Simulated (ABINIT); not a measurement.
Two runs on LiHF2 (C2/m).

Symmetry: C2/m, No. 12, monoclinic system. Conventional cell: a = 5.095 Å, b = 3.070 Å, c = 4.903 Å, α = 90.00°, β = 121.02°, γ = 90.00°. Nearest to Li lie 6 F at 2.00 to 2.04 Å. H has 2 F at 1.14 Å nearest. F has 1 H at 1.14 Å and 3 Li at 2.00 to 2.04 Å nearest. Farther neighbours and most contacts between anions are not listed.

```
Li H F
1.0
     2.54750   -1.53490    0.00000
     2.54750    1.53490    0.00000
    -2.52694    0.00000    4.20152
Li H F
1 1 2
Direct
  0.00000 0.00000 0.00000
  0.00000 0.00000 0.50000
  0.20980 0.20980 0.75070
  0.79020 0.79020 0.24930
```

The cell and positions are those that the Materials Project relaxed with its own functionals (PBE, PBE+U or r2SCAN), kept fixed.

The first (ABINIT, G0W0 on PBEsol, norm-conserving files, 4×4×2 mesh, 30 bands, screening to 106.1 eV, Godby-Needs plasmon pole) moved the gap on the mesh from 8.41 eV to 12.64 eV.

Question: What gap does the second give (ABINIT, evGW on PBEsol, norm-conserving files, 4×4×2 mesh, 30 bands, screening to 106.1 eV, Godby-Needs plasmon pole, carried to self-consistency)?

14.18 eV, that is +1.55 eV from the first. Updating W too weakens the screening and widens the gap further.

The 4×4×2 mesh is coarse for this cell, which bears on the long-range parts of exchange and screening.

In the updated screening the q = 0 part is built from Kohn-Sham bands under a rigid shift, the other q from the quasiparticle levels.

Wall times in the study that this comes from, which may hold more runs than are used here (ABINIT, PBEsol, LiHF2, 4 atoms, cutoff 36 Ha), all on 4 MPI ranks of Arm Neoverse V1, shared host:

| run | k-mesh | bands | screening cutoff | frequencies | runs | wall time |
| --- | --- | --- | --- | --- | --- | --- |
| SCF | 8×8×6 | – | – | – | 1 | 30 s |
| states at fixed density | 4×4×2 | 34 | – | – | 1 | 5.9 s |
| screening | 4×4×2 | 30 | 3.9 Ha | plasmon pole | 1 | 6.1 s |
| G0W0 self-energy | 4×4×2 | 30 | 3.9 Ha | plasmon pole | 1 | 2.9 s |
| screening, one cycle | 4×4×2 | 30 | 3.9 Ha | plasmon pole | 8 | 3.1 to 5.4 s each |
| evGW self-energy, one cycle | 4×4×2 | 30 | 3.9 Ha | plasmon pole | 4 | 24 s each |

Each time is that of one step. Some steps read the files of earlier runs, which need not all be listed here.

[Paths, hosts, dates, memory and timing lines, banners, echoed tables and standing remarks are left out of the program output.]

[Logs are printed without paths, hosts, clocks, repeated set-up lines and the standing remarks that a program may print on its own settings, such as how far it seeks lower states.]

[Runs of the session that timed out or met a known fault of the program may be left out.]

[Hosts, paths, dates, database ids (printed as entryN), source tags and the programs' standing remarks are cut or masked in the printed files.]

[G0W0 gaps are taken among the corrected bands and points alone; a level outside them can change the order at an edge.]

[Where the unnamed code stands beside ABINIT at settings called matched, ABINIT's density can come from a denser mesh and the files from another edition; pairs whose starting gaps differed by over 0.03 eV were left out, so agreement reads better than it is.]
